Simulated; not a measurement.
## Collinear magnetic orders of GdClO

Does GdClO prefer parallel or opposed moments?

Method: LDA with U = 7.8 eV on Gd f; plane-wave spin-polarised DFT, collinear, default PAW files, self-consistent single point.

Most raw output is cut from this account.

## 1. The structure

It takes space group P4/nmm (No. 129, tetragonal). The conventional cell has a = 3.943 Å, b = 3.943 Å, c = 6.718 Å, α = 90.00°, β = 90.00°, γ = 90.00°. Gd has 4 O at 2.28 Å and 6 Cl at 3.07 to 3.64 Å and 4 Gd at 3.61 Å nearest. Nearest to Cl lie 6 Gd at 3.07 to 3.64 Å. Nearest to O lie 4 Gd at 2.28 Å. Farther neighbours and most contacts between anions are not listed.

## 2. Start 1: ferro ++

A self-consistent run from these starting moments shows which magnetic state they lead to.

All moments start parallel, the simplest order.

Input file input.yaml:

```yaml
crystal:
  lattice:
    - [3.94284455, 0.0, 0.0]
    - [0.0, 3.94284455, 0.0]
    - [0.0, 0.0, 6.71801687]
  atoms:
    - { symbol: Gd, position: [0.0, 0.5, 0.82878042], spin: 7.0 }
    - { symbol: Gd, position: [0.5, 0.0, 0.17121958], spin: 7.0 }
    - { symbol: Cl, position: [0.5, 0.0, 0.62873015] }
    - { symbol: Cl, position: [0.0, 0.5, 0.37126985] }
    - { symbol: O, position: [0.0, 0.0, 0.0] }
    - { symbol: O, position: [0.5, 0.5, 0.0] }
magnetization:
  spin_polarized: true
kpoints:
  mp_grid: { grid: [6, 6, 4] }
hamiltonian:
  xc: lda
  hubbard:
    sites: [{ species: Gd, l: f, u_eff: 7.8 }]
    projectors: ortho-atomic
scf:
  occupations: { method: fermi_dirac, width: 0.05 }
  lower_state_search: "off"
checkpoint:
  write: ground.run
  compress: false
  write_wavefunctions: false
  write_every: 100000
```

The run is started by

```console
dft run input.yaml --threads 4 --pin off --max-ram 8192MiB --backend cpu --events-out ev --progress --plain --runs-dir out
```

Wall time 6.4 s (4 threads of AMD EPYC 7B13 (Zen 3), shared host); peak memory 0.65 GiB; 18 s of CPU time.

Site moment by atom:

| atom | site moment (μB) |
| --- | --- |
| Gd1 | 6.85 |
| Gd2 | 6.85 |
| Cl3 | -0.02 |
| Cl4 | -0.02 |
| O5 | -0.04 |
| O6 | -0.04 |

The run ends ferromagnetic, with moments up to 6.85 μB.

## 3. Run 2 (antiferro +−)

Now an order with opposed moments, at the same cutoff and smearing.

input.yaml: that of step 2 with these lines changed.

```diff
@@ -7,3 +7,3 @@
     - { symbol: Gd, position: [0.0, 0.5, 0.82878042], spin: 7.0 }
-    - { symbol: Gd, position: [0.5, 0.0, 0.17121958], spin: 7.0 }
+    - { symbol: Gd, position: [0.5, 0.0, 0.17121958], spin: -7.0 }
     - { symbol: Cl, position: [0.5, 0.0, 0.62873015] }
```

It took 7.5 s on 4 threads; peak memory 0.62 GiB.

Site moment by atom:

| atom | site moment (μB) |
| --- | --- |
| Gd1 | 6.85 |
| Gd2 | -6.85 |
| Cl3 | 0.00 |
| Cl4 | 0.00 |
| O5 | 0.00 |
| O6 | 0.00 |

The run ends antiferromagnetic, with moments up to 6.85 μB, 0.417 meV an atom below the first run in free energy.

## 4. Run 3 (antiferro q=(0,1/2,0) +−+−)

Wavevectors q are in fractions of the reciprocal vectors of the first cell as typed.

The cell is doubled to 12 atoms to hold this order.

input.yaml, the sections that differ from step 3:

```yaml
crystal:
  lattice:
    - [3.94284455, 0.0, 0.0]
    - [0.0, 7.8856891, 0.0]
    - [0.0, 0.0, 6.71801687]
  atoms:
    - { symbol: Gd, position: [0.0, 0.25, 0.82878042], spin: 7.0 }
    - { symbol: Gd, position: [0.0, 0.75, 0.82878042], spin: -7.0 }
    - { symbol: Gd, position: [0.5, 0.0, 0.17121958], spin: 7.0 }
    - { symbol: Gd, position: [0.5, 0.5, 0.17121958], spin: -7.0 }
    - { symbol: Cl, position: [0.5, 0.0, 0.62873015] }
    - { symbol: Cl, position: [0.5, 0.5, 0.62873015] }
    - { symbol: Cl, position: [0.0, 0.25, 0.37126985] }
    - { symbol: Cl, position: [0.0, 0.75, 0.37126985] }
    - { symbol: O, position: [0.0, 0.0, 0.0] }
    - { symbol: O, position: [0.0, 0.5, 0.0] }
    - { symbol: O, position: [0.5, 0.25, 0.0] }
    - { symbol: O, position: [0.5, 0.75, 0.0] }
kpoints:
  mp_grid: { grid: [6, 3, 4] }
# magnetization, hamiltonian, scf, checkpoint: as in step 3
```

The job ended after 9.7 s (4 threads; peak memory 1.4 GiB; 36 s of CPU time).

Site moment by atom:

| atom | site moment (μB) |
| --- | --- |
| Gd1 | 6.86 |
| Gd2 | -6.86 |
| Gd3 | 6.86 |
| Gd4 | -6.86 |
| Cl5 | 0.00 |
| Cl6 | 0.00 |
| Cl7 | 0.00 |
| Cl8 | 0.00 |
| O9 | -0.02 |
| O10 | 0.02 |
| O11 | -0.02 |
| O12 | 0.02 |

The run ends antiferromagnetic, with moments up to 6.86 μB, 0.319 meV an atom below the first run in free energy.

## 5. Start 4: antiferro q=(0,0,1/2) +−+−

The cell is doubled to 12 atoms to hold this order.

This run holds the same structure in another cell (b 7.886 → 3.943 Å, c 6.718 → 13.436 Å).

input.yaml, the sections that differ from step 4:

```yaml
crystal:
  lattice:
    - [3.94284455, 0.0, 0.0]
    - [0.0, 3.94284455, 0.0]
    - [0.0, 0.0, 13.43603374]
  atoms:
    - { symbol: Gd, position: [0.0, 0.5, 0.41439021], spin: 7.0 }
    - { symbol: Gd, position: [0.0, 0.5, 0.91439021], spin: -7.0 }
    - { symbol: Gd, position: [0.5, 0.0, 0.08560979], spin: 7.0 }
    - { symbol: Gd, position: [0.5, 0.0, 0.58560979], spin: -7.0 }
    - { symbol: Cl, position: [0.5, 0.0, 0.314365075] }
    - { symbol: Cl, position: [0.5, 0.0, 0.814365075] }
    - { symbol: Cl, position: [0.0, 0.5, 0.185634925] }
    - { symbol: Cl, position: [0.0, 0.5, 0.685634925] }
    - { symbol: O, position: [0.0, 0.0, 0.0] }
    - { symbol: O, position: [0.0, 0.0, 0.5] }
    - { symbol: O, position: [0.5, 0.5, 0.0] }
    - { symbol: O, position: [0.5, 0.5, 0.5] }
kpoints:
  mp_grid: { grid: [6, 6, 2] }
# magnetization, hamiltonian, scf, checkpoint: as in step 4
```

Run time: 6.4 s. Hardware: 4 threads; peak memory 1.2 GiB; 24 s of CPU time.

The run ends antiferromagnetic, with moments up to 6.86 μB, 0.483 meV an atom below the first run in free energy.

## 6. Energies of the orders

Lowest of the starts tried; no proof of the ground state. Ranking, by row:

| typed order | final state | order kept | energy over the lowest (meV an atom) | energy (meV a magnetic atom) | largest moment (μB) | net moment (μB a cell) | atoms |
| --- | --- | --- | --- | --- | --- | --- | --- |
| antiferro q=(0,0,1/2) +-+- | antiferromagnetic | yes | 0 | 0 | 6.855 | 0 | 12 |
| antiferro +- | antiferromagnetic | yes | 0.066 | 0.197 | 6.855 | 0 | 6 |
| antiferro q=(0,1/2,0) +-+- | antiferromagnetic | yes | 0.163 | 0.49 | 6.855 | 0 | 12 |
| ferro ++ | ferromagnetic | yes | 0.483 | 1.448 | 6.854 | 14 | 6 |

## 7. Do the couplings give these energies?

Couplings from a run on the lowest state (constrained moments), the nearest shells, then any above a tenth of the largest J:

| pair | distance (Å) | mean J (meV) | range within the shell (meV) |
| --- | --- | --- | --- |
| Gd–Gd | 3.61 | -0.182 | 0 |
| Gd–Gd | 3.94 | -0.0406 | 0 |
| Gd–Gd | 5.22 | 0.0280 | 0 |
| Gd–Gd | 5.58 | -0.00809 | 0 |
| Gd–Gd | 6.65 | 0.00219 | 0 |
| Gd–Gd | 6.72 | 0.0104 | 0 |
| Gd–Gd | 7.64 | 1.3e-4 | 0 |
| Gd–Gd | 7.79 | -0.00224 | 0 |

With E = −Σ J e·e over ordered pairs, summed pair by pair out to 10.36 Å, the orders cost (meV a magnetic atom):

| typed order | self-consistent | from the couplings |
| --- | --- | --- |
| antiferro q=(0,0,1/2) +-+- | 0.0 | 0.0 |
| antiferro +- | 0.2 | 0.2 |
| antiferro q=(0,1/2,0) +-+- | 0.5 | 0.6 |
| ferro ++ | 1.4 | 1.4 |

## 8. What came out

* lowest state found: antiferromagnetic (typed antiferro q=(0,0,1/2) +−+−)
* largest site moment in that state: 6.86 μB
* net moment a cell in that state: 0 μB
* next state: antiferromagnetic, 0.197 meV a magnetic atom higher

Of the runs that finished, the antiferromagnetic state from the start «antiferro q=(0,0,1/2) +−+−» lies lowest, with moments up to 6.86 μB, 0.20 meV a magnetic atom below the next, another antiferromagnetic state. The two lowest states lie so close that the mesh, the functional or spin–orbit coupling could swap them. The moments on Gd change by no more than 1 % between the orders, so they keep their size. The couplings rank the orders as the self-consistent runs do; the largest miss is 0.0853 meV, on an order at 0.490 meV.

**Limits.** Only 4 distinct collinear end states were compared; further patterns, canted and longer-period orders are not in the ranking. The cell is a computed entry of a database, at its computed volume; whether it is the phase that this substance takes at low temperature was not checked, so the results belong to this structure alone. The program's own search for lower states was off in the run that this rests on. The 4f shell is half filled, so it carries no orbital moment to first order.

[Logs and program files are shortened in this print: banners, set-up blocks, solver, clock and traceback lines can be left out without a mark of their own.]

[Logs are printed without paths, hosts, clocks, repeated set-up lines and the standing remarks that a program may print on its own settings, such as how far it seeks lower states.]

[Hosts, paths, dates, database ids (printed as entryN), source tags and the programs' standing remarks are cut or masked in the printed files.]

[Where a cell is said to come from a database of computed structures, the database is the Materials Project.]
